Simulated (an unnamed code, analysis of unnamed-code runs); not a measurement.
## An added hole started on Cr in NaCr3O8 (C2/m)

The cell holds 48 atoms: 4 Na, 12 Cr and 32 O. Its edges and angles: a = 8.790 Å, b = 10.966 Å, c = 10.120 Å, α = 49.1°, β = 70.3°, γ = 60.4°. It derives from NaCr3O8 (space group C2/m). Nearest the centre at fractional (0.396, 0.716, 0.354): O45 at 0.72 Å, Cr13 at 1.68 Å, Cr8 at 1.68 Å, O18 at 2.21 Å, O21 at 2.25 Å, O41 at 2.35 Å, O36 at 2.81 Å, O33 at 2.84 Å. The cell carries charge +1.

| Property | Result |
| --- | --- |
| method | plane-wave PAW DFT, PBEsol+U; relaxation of all atoms of a supercell at fixed charge in a uniform background; PAW set soft_1 (and 2 further levels or steps) |
| program | unnamed code and analysis of the unnamed code runs 0.2.0 |
| settings of one run | cutoff 420 eV, 1×1×1 k-mesh, smearing width 0.01 eV, sites (12, 7), host order ferromagnetic, high spin, PAW set soft 1, cell from the host's, relaxed in a run of its own, Hubbard terms Cr d U_eff 5 eV |
| cost | 2 runs, 57 s in all on 8 threads of Arm Neoverse V2, shared host (the runs of this entry) |
| notes | The cell carries charge +1 in a uniform background. The run is spin-polarised, with a total moment of 11.00 μB a cell (absolute 16.81). One k-point samples the zone, so gaps and level spacings can miss the band edges. Keep in mind: sampling at the zone centre alone can move energies of charged and open-shell states by tenths of an eV or more in cells of this size; the images are only 8.8 Å apart; gap and trapping depend on the U chosen (Cr d 5.0 eV). |
| carrier trapped on the chosen site | no |
| size of the moment change on that site | 0.04 μB |

With PBEsol+U (5 eV) (Cr d 5.0 eV) the hole does not stay on the chosen Cr atom: it is spread over more than 30 atoms in effect, so no hop between such sites was computed. The magnetic order was assumed and need not be the ground state; parallel spins on neighbours help a carrier to spread. The search for lower electronic states was switched off. Another U, a hybrid or another start may give another answer.

[Hosts, paths, dates, database ids (printed as entryN), source tags and the programs' standing remarks are cut or masked in the printed files.]
